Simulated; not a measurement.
Computed results, one entry a study.

```cif
data_pt
_symmetry_space_group_name_H-M 'Fm-3m'
_symmetry_Int_Tables_number 225
_cell_length_a 3.9709
_cell_length_b 3.9709
_cell_length_c 3.9709
_cell_angle_alpha 90.000
_cell_angle_beta 90.000
_cell_angle_gamma 90.000
_cell_volume 62.61
loop_
_atom_site_label
_atom_site_type_symbol
_atom_site_symmetry_multiplicity
_atom_site_Wyckoff_symbol
_atom_site_fract_x
_atom_site_fract_y
_atom_site_fract_z
_atom_site_occupancy
Pt1 Pt 4 a 0.00000 0.00000 0.00000 1
_calc_subject 'Pt (Fm-3m): Migdal–Eliashberg transition temperature'
_calc_method 'DFT PBE, scalar-relativistic, plane waves, PAW'
_calc_program 'unnamed code'
_calc_settings_of_one_run 'cutoff 420 eV, 18×18×18 k-mesh, Methfessel-Paxton occupations, smearing width 0.2 eV, 24×24×24 scattering mesh, 6×6×6 q-mesh'
_calc_cost '8 runs, 30 min in all on 4 threads of Intel Xeon Platinum 8375C at 2.90GHz (Ice Lake), shared host (the runs of this entry)'
_calc_notes 'No spin–orbit coupling, which matters for Pt. By the run’s own test λ is not converged in the fine mesh: it moves by 1 % between the two finest, and by up to 14 % in the other runs. The run’s transport test calls it not converged in the mesh. μ* is a typed number, phonons are harmonic, and spin fluctuations are left out; at μ* = 0.13 McMillan’s formula turns 1 % in λ into about 4.1 % in Tc.'
_calc_meshes 'q 6×6×6, k 18×18×18, scattering 24×24×24'
_calc_coupling_constant_lambda '0.559'
_calc_log_mean_phonon_energy_omega_log '9.38 meV'
_calc_allen_dynes_tc_at_mu_star_0p1 '2.04 K'
_calc_allen_dynes_tc_at_mu_star_0p13 '1.36 K'
_calc_anisotropic_eliashberg_tc_at_mu_star_0p1 '2.21 K'
_calc_anisotropic_eliashberg_tc_at_mu_star_0p13 '1.51 K'
```

[Logs are printed without paths, hosts, clocks, repeated set-up lines and the standing remarks that a program may print on its own settings, such as how far it seeks lower states.]

[Hosts, paths, dates, database ids (printed as entryN), source tags and the programs' standing remarks are cut or masked in the printed files.]
